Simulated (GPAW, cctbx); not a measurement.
## NiTe2: deformation density and structure factors from DFT

Question: by how much does bonding change the X-ray structure factors of NiTe2, how firmly does DFT give the change, and what does a routine refinement make of it?

**Measured cell.** a = 3.855 Å at 300 K, by powder XRD, Rietveld (“Topological Type-II Dirac Fermions Approaching the Fermi Level in a Transition Metal Dichalcogenide NiTe2”, 2018, arxiv:1808.07610).

The structure was built from the CdI2 structure type, with a starting volume within about 10 % of a database entry's, and then relaxed; it need not be the stable form. All numbers below are calculated, apart from the measured values cited.

### 1. Find the equilibrium geometry

The density hangs on the geometry, so cell and atoms are relaxed first, with the symmetry held. The cutoff is set higher than for the density because stress converges slowly with plane waves.

Settings: GPAW 26.7.0, PBE, 570 eV, 6×6×3 k-points (along the axes of the calculation cell), Fermi–Dirac width 0.1 eV, spin-polarised, BFGS to 0.03 eV/Å.

```text
cell
1.0
     3.730997284    0.000000000    0.000000000
    -1.865498642    3.231138429    0.000000000
     0.000000000    0.000000000    5.969804752
Ni Te
1 2
Direct
0.000000000 0.000000000 0.000000000
0.333333333 0.666666667 0.250000000
0.666666667 0.333333333 0.750000000
```

```console
$ OMP_NUM_THREADS=1 mpirun -n 4 gpaw python run.py > gpaw.log
```

```text
BFGS:    0      -14.202976        0.782892
BFGS:    1      -14.222979        0.703343
BFGS:    2      -14.304400        0.670313
BFGS:    3      -14.315816        0.598254
...
BFGS:    9      -14.412984        0.125373
BFGS:   10      -14.414975        0.034141
BFGS:   11      -14.415117        0.000868
cell  3.9006 3.9006 5.2451  90.00 90.00 120.00
volume 69.112 A^3, largest force 0.001 eV/A, largest stress 0.01 GPa
```

The cell moved far, while the k-mesh and basis were chosen for the start, so the final shape may be somewhat biased.

After 11 steps the volume has changed by -4.0 % and the energy by -0.212 eV; the largest stress left is 0.01 GPa. It took 2 min on 4 cores of Arm Neoverse V1 (shared host), peak memory 0.97 GiB.

Relaxed structure: P-3m1 (no. 164), a = 3.9006 Å, b = 3.9006 Å, c = 5.2451 Å, α = 90.00°, β = 90.00°, γ = 120.00°.

```
atom  mult.    x    y       z
 Te1      2  1/3  2/3  0.2462
 Ni1      1    0    0       0
```

The relaxed a is +1.2 % from the measured value; the calculation has no thermal expansion or zero-point motion.

### 2. The all-electron density

X-rays see the whole electron density, so the PAW density is rebuilt with its core regions. Subtracting spherical free atoms from the same code cancels the cores and leaves the deformation density Δρ, the part due to bonding.

Settings: PBE, 450 eV, 7×7×5 k-points (along the axes of the calculation cell), Fermi–Dirac width 0.1 eV, spin-polarised; primitive cell of 3 atoms.

```console
$ OMP_NUM_THREADS=1 mpirun -n 4 gpaw python run.py > gpaw.log
```

```text
|iter:   1|       0s |  -15.930385 | +0.32 |       |  +1.5008|
|iter:   2|       1s |  -14.789065 | -1.35 | -0.84 |  +1.4336|
|iter:   3|       2s |  -14.264379 | -1.25 | -0.94 |  +1.1210|
...
|iter:  11|       9s |  -14.379496c| -6.25 | -3.72 |  +0.0008|
|iter:  12|       9s |  -14.379497c| -7.03 | -4.21c|  -0.0000|
|iter:  13|      10s |  -14.379497c| -7.99c| -4.97c|  +0.0000|
```

```text
grid (40, 40, 54)  electrons 132.000  moved by bonding 0.627 e
deformation density beyond 0.5 A of the nuclei: max 0.364, min -0.333 e/A^3
atom        x       y       z   Voronoi charge  moment
Te1    0.3333  0.6667  0.2462      0.159       0.00
Te2    0.6667  0.3333  0.7538      0.159       0.00
Ni3    0.0000  0.0000  0.0000     -0.319      -0.00
mean inner potential of superposed free atoms 19.553 V
total magnetic moment 0.000 muB
```

Deformation density in a plane through the shortest contact of the Te atom at the origin, in 0.01 e/Å³ (clipped at ±99); x from -1.6 to 4.2 Å, y from 2.4 down to -2.4 Å:

```text
  6   0 -15   .   .  -3   5   5  -2   .   .   .  -1  -2  -1   0
  3   2   4 -10  -2   1   3   2  -4  -6  -3  -3  -2  -2  -1  -1
  1   1   2   2   4   3   2   0  -2  -1   3   4   2   0  -1  -1
  0   0   3   6   6   2   0   0   1   3   6   6   3   1   0  -1
 -1  -1   0   1  -1  -4  -3   0   2   2   0  -3   1   1   2   0
 -1  -2  -2  -2   .  -2  -4   3   4   1  12   .  15   1   5   3
  0  -1   0   .   .   .  -2   6   6  -7   .   .   .  -2   7   4
  0  -1   0  -1   .  -2  -1   4   4   0  24   .  13   1   4   1
  0   0  -1   0   0  -1  -2   1   2   1   0  -3   1   2   2  -1
  0   0  -1  -1  -1  -2  -2   0   0   1   4   6   5   2   1   0
 -1  -1   0   0   0   0  -1  -1  -1   0   3   4   2  -2  -1   1
 -1  -1   0   0   0   0   0  -1  -1  -2  -2  -3  -3  -6  -2   3
  0  -1  -1   0   0   0   0   0  -1  -2  -1   .   .  -2   0   6
```

Atoms in or within 0.15 Å of the plane: Te (0.0, 0.0), Ni (2.6, 0.0) Å. Dots mark points within about 0.45 Å of a nucleus; large values next to them are atomic features.

Ni gains most (-0.32 e) and Te loses most (+0.16 e), which isn't the order of electronegativity: valence and coordination count too, and Voronoi cells cut space at the midplane whatever the atoms' sizes. Such charges fall far short of formal ones, since overlapping free atoms already put density on their neighbours. Along the shortest contact from the Te atom at the map's origin, Te–Ni at 2.60 Å, Δρ is +0.07 e/Å³ at the midpoint: a modest build-up. Point values carry grid noise of about 0.01 e/Å³. The moments given at the start die out. The run needed 13 iterations, 15 s.

### 3. Structure factors

The Fourier components of Δρ, added to those of the free atoms, give the static X-ray structure factors; the Mott–Bethe relation turns them into the Fourier components V of the potential that fast electrons feel.

```text
static structure factors of the conventional cell: F in electrons, V (Mott-Bethe) in volts
   h  k  l      d  |F| table  |F| free   |F| DFT   change   |V| free  |V| DFT  change %
   0  0  1  5.2451    28.297    28.326    28.556    0.230     3.948    3.528    -10.6
   1  0  0  3.3780    20.943    20.979    20.706   -0.273     2.286    2.493      9.0
   1  0  1  2.8400    52.712    52.810    52.612   -0.198     5.603    5.710      1.9
   1  0 -1  2.8400    96.667    96.672    96.880    0.207    10.765   10.654     -1.0
   0  0  2  2.6225    61.828    61.954    61.781   -0.173     6.353    6.431      1.2
   1  0  2  2.0715    56.591    56.491    56.518    0.027     5.447    5.439     -0.1
   1  0 -2  2.0715    63.088    62.992    62.962   -0.030     6.051    6.059      0.1
   1  1  0  1.9503    96.890    96.801    96.721   -0.080     8.880    8.900      0.2
   1  1  1  1.8280    21.384    21.262    21.171   -0.091     2.045    2.065      1.0
   0  0  3  1.7484    13.890    13.769    13.722   -0.047     1.372    1.382      0.7
   2  0  0  1.6890    17.446    17.565    17.631    0.065     1.217    1.205     -1.0
   2  0  1  1.6077    79.009    78.901    78.843   -0.058     6.496    6.506      0.2
   2  0 -1  1.6077    44.041    44.147    44.087   -0.059     3.281    3.291      0.3
   1  1  2  1.5650    52.098    52.192    52.212    0.020     3.848    3.845     -0.1
```

The largest X-ray change is -0.27 e on 100, 1.3 % of |F|. For electrons V goes as (Z − F)/g², so a change of F counts against Z − F, which is small at low angle and wherever the atoms' terms cancel: |V| of 001 moves by -10.6 % (3.95 to 3.53 V) against +0.8 % in |F|. The last three rows change by 0.06 e or less, against 0.27 e at the top: the effect is concentrated at low angle. The tabulated Hartree–Fock atoms differ from the free DFT atoms by up to 0.13 e, so the choice of reference atom matters too.

### 4. The functional ladder

The same geometry is run with other functionals, to see whether the bonding signal is larger than the spread between approximations. Free atoms are LDA for LDA and PBE otherwise; meta-GGAs and hybrids keep PBE cores. Any other changed setting is in the row's label.

```csv
run,ΔF 100 (e),ΔF 001 (e),ΔF 1 0 -1 (e),q(Ni) (e),moved (e),time
PBE,-0.273,+0.230,+0.207,-0.319,0.627,15 s
LDA,-0.281,+0.229,+0.203,-0.322,0.610,13 s
RPBE,-0.270,+0.230,+0.209,-0.315,0.636,15 s
r2SCAN,-0.279,+0.226,+0.235,-0.303,0.682,46 s
PBE 300 eV,-0.271,+0.229,+0.203,-0.319,0.624,10 s
PBE 650 eV,-0.273,+0.230,+0.206,-0.315,0.627,24 s
PBE 3×3×2,-0.264,+0.229,+0.224,-0.319,0.623,7.3 s
PBE 150 eV (unsound),-0.298,+0.247,+0.230,-0.352,0.668,7 s
```

At the base's settings ΔF(100) spans -0.281 to -0.270 e, a spread of 4 % of the PBE value; over the three listed reflections the spread is at most 15 %, so sign and size hold across the functionals. The run marked unsound (cutoff far too low) misses ΔF(100) by 0.025 e. Times are from shared hosts.

### 5. Refining ordinary atoms against data with bonding

Routine crystallography fits spherical atoms. To see the bias, intensities are simulated from tabulated atoms plus the DFT change ΔF, so that bonding alone can misfit (3184 reflections of the full sphere, merged to the counts below, to 0.45 Å, 0.5 % proportional noise plus counting noise, assumed isotropic U as listed, Δρ smeared by the mean U) and refined with cctbx over different ranges.

```csv
range,data,R1,GooF,U Te1 (true 0.0069),U Ni1 (true 0.0087),largest shift (Å),"Δρ max, min (e/Å³)"
all data,340,0.0032,1.08,0.0069,0.0087,0.0000,"0.54, -0.23"
"low resolution, d > 0.84",64,0.0023,1.24,0.0069,0.0087,0.0001,"0.23, -0.07"
"high order, d < 0.75",255,0.0038,1.05,0.0069,0.0087,0.0000,"0.32, -0.27"
"occupancies free, d > 0.7",102,0.0023,1.08,0.0069,0.0089,0.0000,"0.17, -0.12"
```

With all data GooF is 1.08, so at this noise the bonding hardly shows; the top residual peak lies 0.47 Å from Ni and 2.40 Å from Te. No U is off by more than 3 s.u. at low resolution. With Te1 held at 1 and the scale free, the other occupancies refine to Ni1 1.005(0.001), on sites that are all full: they absorb part of the misfit, and only ratios to the fixed site mean anything.

### 6. Answer

Bonding moves 0.63 e in the primitive cell of NiTe2 and changes the structure factors of the conventional cell in the table above by at most 0.27 e (100, 1.3 %). The shortest bond, Te–Ni, has Δρ = +0.07 e/Å³ at its midpoint. At the base's settings ΔF(100) spans -0.281 to -0.270 e, a spread of 4 % of the PBE value; over the three listed reflections the spread is at most 15 %, so sign and size hold across the functionals. With all data GooF is 1.08, so at this noise the bonding hardly shows. Limits: static density, frozen cores, no spin–orbit coupling.

[Outputs are excerpts: Python notices, other lines and further rows are left out; steps that failed or that the build refused (PBEsol, TPSS) are not shown.]

[Logs are printed without paths, hosts, clocks, repeated set-up lines and the standing remarks that a program may print on its own settings, such as how far it seeks lower states.]
